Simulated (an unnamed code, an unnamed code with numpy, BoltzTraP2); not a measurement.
**Carriers in TiO2**

How do electrons and holes move in TiO2? Find the band edges, their curvature and the transport coefficients against doping.

Main program and level: unnamed code; DFT PBEsol, scalar-relativistic, plane waves, PAW.

The experiments to compare with:

For TiO2, rutile (literature value, 1.6 K), “Shallow Valence Band of Rutile GeO2 and P-type Doping” (2020, arxiv:2011.08928) quotes earlier work: band gap (direct gap, E perpendicular to c) 3.03 eV [Literature value quoted in a comparison table; low-temperature optical edge, probably …].

Most raw output is cut from this account.

**1. The structure**

It takes space group P4_2/mnm (No. 136, tetragonal). Conventional cell: a = 4.592 Å, b = 4.592 Å, c = 2.957 Å, α = 90.00°, β = 90.00°, γ = 90.00°. Nearest to Ti lie 6 O at 1.95 to 1.98 Å. O has 3 Ti at 1.95 to 1.98 Å nearest. Farther neighbours and most contacts between anions are not listed.

**2. A first look on a coarse mesh**

A cheap first run: it tells metal from semiconductor and sets the mesh and the occupations of what follows.

input.yaml

```yaml
crystal:
  lattice:
    - [4.5922, 0.0, 0.0]
    - [0.0, 4.5922, 0.0]
    - [0.0, 0.0, 2.9574]
  atoms:
    - { symbol: Ti, position: [0.0, 0.0, 0.0] }
    - { symbol: Ti, position: [0.5, 0.5, 0.5] }
    - { symbol: O, position: [0.30496, 0.30496, 0.0] }
    - { symbol: O, position: [0.19504, 0.80496, 0.5] }
    - { symbol: O, position: [0.69504, 0.69504, 0.0] }
    - { symbol: O, position: [0.80496, 0.19504, 0.5] }
kpoints:
  mp_grid: { grid: [4, 4, 6] }
hamiltonian:
  xc: pbesol
scf:
  occupations: { method: gaussian, width: 0.05 }
output:
  forces: true
  stress: true
  eigenvalues: true
```

On the command line:

```bash
dft run input.yaml --threads 4 --pin off --max-ram 16384MiB --backend cpu --events-out ev --progress --plain --runs-dir out
```

It took 1.3 s on 4 threads of Arm Neoverse V1, shared host; peak memory 0.36 GiB.

A gap read on the k-mesh alone can miss the band edges.

This step gave:

- free energy: -7199.6028 eV
- pressure: -1.692 GPa
- energy per atom: -1199.9338 eV
- volume per atom: 10.39 Å³
- VBM k: 0, 0, 0
- CBM k: 0, 0, 0
- gap on the ground-state mesh: 1.862 eV
- direct gap on the ground-state mesh: 1.862 eV

The cell starts stretched (-1.7 GPa), and the mesh shows a gap of 1.86 eV.

**3. Run at the given cell**

The cell keeps its given size, so that the results do not carry the functional's error in volume. The ions relax in it.

input.yaml, the sections that differ from step 2:

```yaml
kpoints:
  mp_grid: { grid: [6, 6, 10] }
scf:
  occupations: { method: gaussian, width: 0.02 }
output:
  forces: true
  stress: true
  eigenvalues: true
  populations: true
relax:
  adjacent_minimum: "off"
  f_tol: 0.001
  max_steps: 60
# crystal, hamiltonian: as in step 2
```

The job ended after 5.7 s (4 threads; peak memory 0.42 GiB).

No atom moved by 0.005 Å in the relaxation.

Numbers from this step:

- free energy: -7199.6034 eV
- pressure: -1.780 GPa
- energy per atom: -1199.9339 eV
- gap on the ground-state mesh: 1.854 eV
- direct gap on the ground-state mesh: 1.854 eV

**4. Band mesh and path**

A mesh of 12×12×16 points at fixed density shows where the extrema lie and feeds the interpolation.

input.yaml

```yaml
crystal:
  lattice:
    - [4.5922, 0.0, 0.0]
    - [0.0, 4.5922, 0.0]
    - [0.0, 0.0, 2.9574]
  atoms:
    - { symbol: Ti, position: [0.0, 0.0, 0.0] }
    - { symbol: Ti, position: [0.5, 0.5, 0.5] }
    - { symbol: O, position: [0.304718108, 0.304718108, 0.0] }
    - { symbol: O, position: [0.195281892, 0.804718108, 0.5] }
    - { symbol: O, position: [0.695281892, 0.695281892, 0.0] }
    - { symbol: O, position: [0.804718108, 0.195281892, 0.5] }
kpoints:
  mp_grid: { grid: [6, 6, 10] }
  band_path:
    path:
      - [[0.0, 0.0, 0.0], [0.0, 0.5, 0.0], [0.5, 0.5, 0.0], [0.0, 0.0, 0.0], [0.0, 0.0, 0.5], [0.0, 0.5, 0.5], [0.5, 0.5, 0.5], [0.0, 0.0, 0.5]]
      - [[0.0, 0.5, 0.0], [0.0, 0.5, 0.5]]
      - [[0.5, 0.5, 0.0], [0.5, 0.5, 0.5]]
    npoints: 8
hamiltonian:
  xc: pbesol
scf:
  occupations: { method: gaussian, width: 0.01 }
  n_extra_bands: 12
output:
  eigenvalues: true
  boltztrap: { nscf_kmesh: [12, 12, 16] }
checkpoint:
  read: start.run
  write: ck
  compress: false
  write_wavefunctions: false
  write_every: 100000
```

Wall time 6.7 s (4 threads); peak memory 0.5 GiB; 24 s of CPU time.

The electronic bands at the labelled points (eV, zero at the Fermi level of the run; v1 is the highest filled band, c1 the lowest empty one):

| point | v4 | v3 | v2 | v1 | c1 | c2 | c3 | c4 |
| --- | --- | --- | --- | --- | --- | --- | --- | --- |
| Γ | -1.63 | -1.38 | -1.38 | -0.93 | 0.93 | 1.22 | 1.47 | 1.56 |
| halfway | -2.38 | -2.00 | -1.76 | -1.16 | 1.23 | 1.55 | 1.79 | 1.87 |
| X | -2.59 | -2.59 | -1.69 | -1.69 | 1.60 | 1.60 | 2.10 | 2.10 |
| halfway | -2.42 | -2.42 | -2.04 | -2.04 | 1.33 | 1.33 | 1.84 | 1.84 |
| M | -2.24 | -2.24 | -2.00 | -2.00 | 0.97 | 0.97 | 1.59 | 1.59 |
| halfway | -2.70 | -2.07 | -2.06 | -1.34 | 1.00 | 1.57 | 1.64 | 2.10 |
| Γ | -1.63 | -1.38 | -1.38 | -0.93 | 0.93 | 1.22 | 1.47 | 1.56 |
| halfway | -2.72 | -2.43 | -2.43 | -1.41 | 1.29 | 1.61 | 1.90 | 2.21 |
| Z | -3.35 | -3.35 | -2.37 | -2.37 | 2.05 | 2.05 | 2.24 | 2.24 |
| halfway | -2.74 | -2.74 | -2.57 | -2.57 | 1.52 | 1.52 | 2.26 | 2.26 |
| R | -3.00 | -3.00 | -1.98 | -1.98 | 0.96 | 0.96 | 2.27 | 2.27 |
| halfway | -2.48 | -2.48 | -1.81 | -1.81 | 1.23 | 1.23 | 2.28 | 2.28 |
| A | -2.23 | -2.23 | -1.60 | -1.60 | 1.66 | 1.66 | 2.28 | 2.28 |
| halfway | -2.81 | -2.50 | -2.33 | -2.14 | 1.16 | 1.85 | 2.25 | 2.27 |
| Z | -3.35 | -3.35 | -2.37 | -2.37 | 2.05 | 2.05 | 2.24 | 2.24 |
| jump to X | -2.59 | -2.59 | -1.69 | -1.69 | 1.60 | 1.60 | 2.10 | 2.10 |
| halfway | -2.92 | -2.92 | -1.79 | -1.79 | 1.62 | 1.62 | 2.27 | 2.27 |
| R | -3.00 | -3.00 | -1.98 | -1.98 | 0.96 | 0.96 | 2.27 | 2.27 |
| jump to M | -2.24 | -2.24 | -2.00 | -2.00 | 0.97 | 0.97 | 1.59 | 1.59 |
| halfway | -2.75 | -2.75 | -2.29 | -2.29 | 1.75 | 1.75 | 1.94 | 1.94 |
| A | -2.23 | -2.23 | -1.60 | -1.60 | 1.66 | 1.66 | 2.28 | 2.28 |

On this path the gap is direct, 1.85 eV, with the valence top at Γ and the conduction bottom at Γ.

**5. Curvature at the band edges**

The curvature is taken from levels at small steps around each extremum, in 13 directions and at two step lengths.

input.yaml, the sections that differ from step 4:

```yaml
kpoints:
  mp_grid: { grid: [6, 6, 10] }
output:
  eigenvalues: true
  eigenstates:
    kpoints:
      - [0.0, 0.0, 0.0]
      - [0.005846971, 0.0, 0.0]
      - [0.0, 0.005846971, 0.0]
      - [0.0, 0.0, 0.003765479]
      - [0.004134433, 0.004134433, 0.0]
      - [0.004134433, -0.004134433, 0.0]
      - [0.004134433, 0.0, 0.002662595]
      - [0.004134433, 0.0, -0.002662595]
      [... 204 more points cut here ...]
# crystal, hamiltonian, scf, checkpoint: as in step 4
```

It took 5.1 s on 4 threads; peak memory 0.47 GiB; 19 s of CPU time.

Numbers from this step:

```
gap                             : 1.854 eV
least direct gap at the extrema : 1.854 eV
```

Principal masses from central differences at 0.008 and 0.03 1/Å; none where several bands meet, where no mass tensor could be fitted or where the gap at the point is too small for a parabola. Band extrema:

| band | point | k1 | k2 | k3 | valleys in the zone | degeneracy | E - E_VBM (eV) | direct gap there (eV) | m1 (m_e) | m2 (m_e) | m3 (m_e) | DOS mass of one valley (m_e) | conductivity mass (m_e) | non-parabolicity (1/eV) |
| --- | --- | --- | --- | --- | --- | --- | --- | --- | --- | --- | --- | --- | --- | --- |
| conduction | Γ | 0 | 0 | 0 | 1 | 1 | 1.854 | 1.854 | 0.549 | 1.14 | 1.14 | 0.891 | 0.837 | - |
| conduction | R | 0 | -0.5 | -0.5 | 2 | 2 | 1.885 | 2.934 | - | - | - | - | - | - |
| conduction | M | -0.5 | -0.5 | 0 | 1 | 2 | 1.894 | 2.962 | - | - | - | - | - | - |
| valence | Γ | 0 | 0 | 0 | 1 | 1 | 0 | 1.854 | 2.5 | 2.5 | 4.27 | 2.99 | 2.9 | - |

Cartesian directions of the cell. Directional masses, by row:

| band | point | branch from the edge | offset from the edge (eV) | m along 100 (m_e) | m along 010 (m_e) | m along 001 (m_e) | m along 110 (m_e) | m along 101 (m_e) | m along 011 (m_e) | m along 111 (m_e) |
| --- | --- | --- | --- | --- | --- | --- | --- | --- | --- | --- |
| conduction | Γ | 1 | 0 | 1.12 | 1.12 | 0.549 | 1.15 | 0.739 | 0.739 | 0.839 |
| conduction | R | 1 | 0 | 1.54 | 0.565 | 1.01 | 1.68 | 1.22 | 2.38 | 2.65 |
| conduction | R | 2 | 0 | 1.54 | 0.565 | 1.01 | 0.548 | 1.22 | 0.427 | 0.527 |
| conduction | M | 1 | 0 | 0.822 | 0.822 | 0.755 | 15.2 | 0.787 | 0.787 | 2.06 |
| conduction | M | 2 | 0 | 0.822 | 0.822 | 0.755 | 0.425 | 0.787 | 0.787 | 0.499 |
| valence | Γ | 1 | 0 | 2.48 | 2.48 | 4.22 | 2.5 | 3.15 | 3.15 | 2.93 |

Band alignment, in eV, zero at the valence-band maximum:

|  | energy (eV) |
| --- | --- |
| conduction Γ | 1.85 |
| conduction R | 1.89 |
| conduction R | 1.89 |
| conduction M | 1.89 |
| conduction M | 1.89 |
| valence Γ | 0.00 |

The refined gap is 1.854 eV, within a few meV of the value on the ground-state mesh.

**6. Transport from the interpolated bands**

Boltzmann transport with one relaxation time: doping only moves the chemical potential, and τ drops out of the Seebeck and Hall coefficients.

This step: DFT PBEsol, scalar-relativistic, plane waves, PAW (unnamed code with numpy post-processing).

Numbers from this step:

```
hole density-of-states mass at 300 K     : 2.46 m_e, all valleys
electron density-of-states mass at 300 K : 2.73 m_e, all valleys; rough where light
gap used                                 : 1.854 eV
```

Rigid bands, constant relaxation time; rows that the mesh does not resolve are left out; y agrees with x. Transport, by row, the first 40 of 48 rows:

| T (K) | doping (cm^-3, + holes) | mu - E_VBM (eV) | S x (uV/K) | S z (uV/K) | sigma/tau x (1/(Ω m s)) | sigma/tau z (1/(Ω m s)) | kappa_e/tau x (W/(m K s)) | kappa_e/tau z (W/(m K s)) | S² sigma/tau x (W/(m K² s)) | S² sigma/tau z (W/(m K² s)) | R_H, B along z (cm³/C) | Lorenz number (1e-8 V²/K²) | conductivity mass (m_e) | minority/majority carriers | mean S with tau ~ 1/DOS (uV/K) |
| --- | --- | --- | --- | --- | --- | --- | --- | --- | --- | --- | --- | --- | --- | --- | --- |
| 300 | -1.00e21 | 1.931 | -158.1 | -152.8 | 2.69e19 | 2.82e19 | 1.51e14 | 1.63e14 | 6.71e11 | 6.57e11 | -0.00177 | 1.9 | 1.03 | 3.40e-34 | -99 |
| 300 | -3.00e20 | 1.887 | -248.1 | -238.3 | 8.19e18 | 8.90e18 | 4.70e13 | 5.25e13 | 5.04e11 | 5.06e11 | -0.0076 | 1.93 | 1 | 6.50e-33 | -139 |
| 300 | -1.00e20 | 1.853 | -335.7 | -322.3 | 2.73e18 | 3.04e18 | 1.62e13 | 1.87e13 | 3.08e11 | 3.16e11 | -0.0253 | 2.01 | 0.994 | 7.10e-32 | -193 |
| 300 | -3.00e19 | 1.82 | -435.8 | -420.1 | 8.17e17 | 9.24e17 | 5.00e12 | 5.87e12 | 1.55e11 | 1.63e11 | -0.0884 | 2.07 | 0.991 | 8.50e-31 | -276.6 |
| 300 | -1.00e19 | 1.791 | -529.2 | -512.7 | 2.72e17 | 3.09e17 | 1.68e12 | 1.99e12 | 7.62e10 | 8.13e10 | -0.269 | 2.09 | 0.991 | 7.80e-30 | -364.7 |
| 300 | -3.00e18 | 1.76 | -632.5 | -615.7 | 8.16e16 | 9.29e16 | 5.06e11 | 6.00e11 | 3.26e10 | 3.52e10 | -0.901 | 2.1 | 0.99 | 8.70e-29 | -466.1 |
| 300 | -1.00e18 | 1.732 | -727 | -710.1 | 2.72e16 | 3.10e16 | 1.69e11 | 2.00e11 | 1.44e10 | 1.56e10 | -2.71 | 2.1 | 0.99 | 7.90e-28 | -560 |
| 300 | -1.00e17 | 1.672 | -925.4 | -908.4 | 2.72e15 | 3.10e15 | 1.69e10 | 2.01e10 | 2.33e9 | 2.56e9 | -27.1 | 2.1 | 0.99 | 7.90e-26 | -758.1 |
| 300 | 1.00e17 | 0.1777 | 798.5 | 804.7 | 1.48e15 | 9.76e14 | 7.81e9 | 5.42e9 | 9.45e8 | 6.32e8 | 62 | 1.78 | 2.15 | 7.90e-26 | 767.1 |
| 300 | 1.00e18 | 0.1181 | 600.1 | 606.3 | 1.48e16 | 9.76e15 | 7.81e10 | 5.42e10 | 5.34e9 | 3.59e9 | 6.2 | 1.78 | 2.15 | 7.90e-28 | 568.8 |
| 300 | 3.00e18 | 0.0895 | 505.5 | 511.8 | 4.45e16 | 2.93e16 | 2.35e11 | 1.63e11 | 1.14e10 | 7.67e9 | 2.07 | 1.78 | 2.14 | 8.70e-29 | 474.2 |
| 300 | 1.00e19 | 0.0576 | 402.1 | 408.4 | 1.48e17 | 9.79e16 | 7.87e11 | 5.47e11 | 2.40e10 | 1.63e10 | 0.619 | 1.79 | 2.14 | 7.60e-30 | 371 |
| 300 | 3.00e19 | 0.0271 | 308.3 | 314.7 | 4.47e17 | 2.96e17 | 2.40e12 | 1.67e12 | 4.25e10 | 2.93e10 | 0.206 | 1.81 | 2.13 | 7.70e-31 | 277.9 |
| 300 | 1.00e20 | -0.0115 | 208.2 | 214.9 | 1.50e18 | 1.00e18 | 8.40e12 | 5.84e12 | 6.52e10 | 4.64e10 | 0.0619 | 1.88 | 2.11 | 5.20e-32 | 179.6 |
| 300 | 3.00e20 | -0.0612 | 125.5 | 132 | 4.56e18 | 3.14e18 | 2.77e13 | 1.94e13 | 7.18e10 | 5.47e10 | 0.0207 | 2.04 | 2.07 | 2.50e-33 | 100.7 |
| 300 | 1.00e21 | -0.1616 | 60.7 | 63.7 | 1.51e19 | 1.11e19 | 1.03e14 | 7.55e13 | 5.56e10 | 4.52e10 | 0.0061 | 2.27 | 2.05 | 1.60e-35 | 42.2 |
| 600 | -1.00e21 | 1.89 | -228.5 | -228.2 | 2.41e19 | 2.51e19 | 2.29e14 | 2.51e14 | 1.26e12 | 1.31e12 | -0.0014 | 1.61 | 1.15 | 3.30e-17 | -168.3 |
| 600 | -3.00e20 | 1.819 | -328.5 | -326.5 | 7.37e18 | 7.76e18 | 6.92e13 | 7.67e13 | 7.96e11 | 8.27e11 | -0.00525 | 1.59 | 1.13 | 4.40e-16 | -250.6 |
| 600 | -1.00e20 | 1.759 | -421.9 | -419.3 | 2.47e18 | 2.61e18 | 2.32e13 | 2.58e13 | 4.40e11 | 4.59e11 | -0.0164 | 1.59 | 1.12 | 4.20e-15 | -336.2 |
| 600 | -3.00e19 | 1.696 | -525.2 | -522.3 | 7.43e17 | 7.86e17 | 6.96e12 | 7.76e12 | 2.05e11 | 2.14e11 | -0.0553 | 1.59 | 1.12 | 4.70e-14 | -436.3 |
| 600 | -1.00e19 | 1.639 | -619.8 | -616.7 | 2.48e17 | 2.62e17 | 2.32e12 | 2.59e12 | 9.52e10 | 9.97e10 | -0.167 | 1.59 | 1.12 | 4.30e-13 | -529.9 |
| 600 | -3.00e18 | 1.577 | -723.5 | -720.4 | 7.43e16 | 7.87e16 | 6.96e11 | 7.78e11 | 3.89e10 | 4.08e10 | -0.556 | 1.59 | 1.12 | 4.80e-12 | -633.3 |
| 600 | -1.00e18 | 1.52 | -818.1 | -815.1 | 2.48e16 | 2.62e16 | 2.32e11 | 2.59e11 | 1.66e10 | 1.74e10 | -1.67 | 1.59 | 1.12 | 4.30e-11 | -727.8 |
| 600 | -1.00e17 | 1.401 | -1016 | -1014 | 2.48e15 | 2.62e15 | 2.32e10 | 2.59e10 | 2.56e9 | 2.69e9 | -16.7 | 1.59 | 1.12 | 4.30e-9 | -926.2 |
| 600 | 1.00e17 | 0.4044 | 879.4 | 887.1 | 1.50e15 | 1.05e15 | 1.60e10 | 1.15e10 | 1.16e9 | 8.25e8 | 61.5 | 1.79 | 2.09 | 4.30e-9 | 844 |
| 600 | 1.00e18 | 0.2853 | 681 | 688.7 | 1.50e16 | 1.05e16 | 1.60e11 | 1.15e11 | 6.97e9 | 4.97e9 | 6.15 | 1.79 | 2.09 | 4.30e-11 | 645.6 |
| 600 | 3.00e18 | 0.2283 | 586.4 | 594 | 4.51e16 | 3.15e16 | 4.79e11 | 3.47e11 | 1.55e10 | 1.11e10 | 2.05 | 1.79 | 2.09 | 4.70e-12 | 551 |
| 600 | 1.00e19 | 0.1655 | 482.8 | 490.4 | 1.50e17 | 1.05e17 | 1.60e12 | 1.16e12 | 3.50e10 | 2.52e10 | 0.615 | 1.79 | 2.09 | 4.20e-13 | 447.5 |
| 600 | 3.00e19 | 0.1071 | 388.6 | 396.2 | 4.51e17 | 3.16e17 | 4.82e12 | 3.49e12 | 6.81e10 | 4.95e10 | 0.205 | 1.8 | 2.08 | 4.60e-14 | 353.5 |
| 600 | 1.00e20 | 0.0392 | 286.5 | 293.9 | 1.50e18 | 1.06e18 | 1.64e13 | 1.19e13 | 1.24e11 | 9.15e10 | 0.0615 | 1.83 | 2.08 | 3.70e-15 | 251.9 |
| 600 | 3.00e20 | -0.0335 | 197 | 203.7 | 4.51e18 | 3.23e18 | 5.11e13 | 3.73e13 | 1.75e11 | 1.34e11 | 0.0204 | 1.9 | 2.07 | 3.00e-16 | 163.5 |
| 600 | 1.00e21 | -0.1497 | 111.2 | 115.8 | 1.49e19 | 1.10e19 | 1.85e14 | 1.39e14 | 1.84e11 | 1.48e11 | 0.00603 | 2.08 | 2.07 | 9.50e-18 | 79.7 |
| 900 | -1.00e21 | 1.832 | -269.1 | -269.7 | 2.15e19 | 2.26e19 | 2.72e14 | 2.84e14 | 1.56e12 | 1.64e12 | -0.00122 | 1.4 | 1.29 | 2.40e-11 | -220.4 |
| 900 | -3.00e20 | 1.731 | -371.2 | -371.3 | 6.58e18 | 6.92e18 | 8.19e13 | 8.61e13 | 9.07e11 | 9.54e11 | -0.00434 | 1.38 | 1.26 | 3.00e-10 | -315.2 |
| 900 | -1.00e20 | 1.644 | -465.4 | -465.3 | 2.20e18 | 2.32e18 | 2.73e13 | 2.88e13 | 4.78e11 | 5.02e11 | -0.0133 | 1.38 | 1.26 | 2.80e-9 | -406.8 |
| 900 | -3.00e19 | 1.55 | -569 | -568.8 | 6.63e17 | 6.97e17 | 8.20e12 | 8.65e12 | 2.15e11 | 2.26e11 | -0.0446 | 1.38 | 1.25 | 3.10e-8 | -509.4 |
| 900 | -1.00e19 | 1.464 | -663.6 | -663.4 | 2.21e17 | 2.33e17 | 2.73e12 | 2.89e12 | 9.73e10 | 1.02e11 | -0.134 | 1.38 | 1.25 | 2.80e-7 | -603.7 |
| 900 | -3.00e18 | 1.371 | -767.3 | -767.1 | 6.63e16 | 6.98e16 | 8.21e11 | 8.66e11 | 3.90e10 | 4.11e10 | -0.447 | 1.38 | 1.25 | 3.10e-6 | -707.3 |
| 900 | -1.00e18 | 1.286 | -861.9 | -861.7 | 2.21e16 | 2.33e16 | 2.76e11 | 2.90e11 | 1.64e10 | 1.73e10 | -1.34 | 1.39 | 1.25 | 2.80e-5 | -801.8 |
| 900 | -1.00e17 | 1.107 | -1056 | -1057 | 2.22e15 | 2.34e15 | 5.07e10 | 4.59e10 | 2.47e9 | 2.61e9 | -13.3 | 2.42 | 1.25 | 0.0028 | -980.9 |

Mean of the diagonal. Seebeck coefficient against p-type doping:

| p-type doping (cm^-3) | 300 K (μV/K) | 600 K (μV/K) | 900 K (μV/K) |
| --- | --- | --- | --- |
| 1.0e17 | 800 | 882 | 921 |
| 1.0e18 | 602 | 684 | 734 |
| 3.0e18 | 508 | 589 | 640 |
| 1.0e19 | 404 | 485 | 536 |
| 3.0e19 | 310 | 391 | 442 |
| 1.0e20 | 210 | 289 | 339 |
| 3.0e20 | 128 | 199 | 248 |
| 1.0e21 | 61.7 | 113 | 156 |

The density of states has structure finer than the step of the table below, so its rows give means over 0.2 eV, whole bins alone (the curve runs from -1.5 to 3.34 eV). Peaks (eV: height): 2.58: 8.65, 3.02: 9.16, 3.20: 17.8.

Density of states against energy, zero at the valence-band maximum; means over each step:

| energy (eV) | density of states (states/eV/cell) |
| --- | --- |
| -1.4 | 5.03 |
| -1.2 | 4.63 |
| -1.0 | 5.20 |
| -0.8 | 4.47 |
| -0.6 | 1.89 |
| -0.4 | 1.01 |
| -0.2 | 0.587 |
| 0.0 | 0.156 |
| 0.2 | 0 |
| 0.4 | 0 |
| 0.6 | 0 |
| 0.8 | 0 |
| 1.0 | 0 |
| 1.2 | 0 |
| 1.4 | 0 |
| 1.6 | 0 |
| 1.8 | 0.0373 |
| 2.0 | 2.67 |
| 2.2 | 4.23 |
| 2.4 | 4.67 |
| 2.6 | 7.77 |
| 2.8 | 6.50 |
| 3.0 | 7.28 |
| 3.2 | 9.72 |

Settings: bands on 12×12×16 points, 1626 star functions (5 a point), sums on 63×63×105; no shift of the gap.

The thermal density-of-states mass of electrons, 2.7 mₑ, differs from 0.89 mₑ from the curvature and the valley count: further valleys within a few kT add their states.

(Continued in part 2 of 2.)

[Launcher and loader lines and one remark on files are left out of these logs.]

[Logs are printed without paths, hosts, clocks, repeated set-up lines and the standing remarks that a program may print on its own settings, such as how far it seeks lower states.]

[Hosts, paths, dates, database ids (printed as entryN), source tags and the programs' standing remarks are cut or masked in the printed files.]
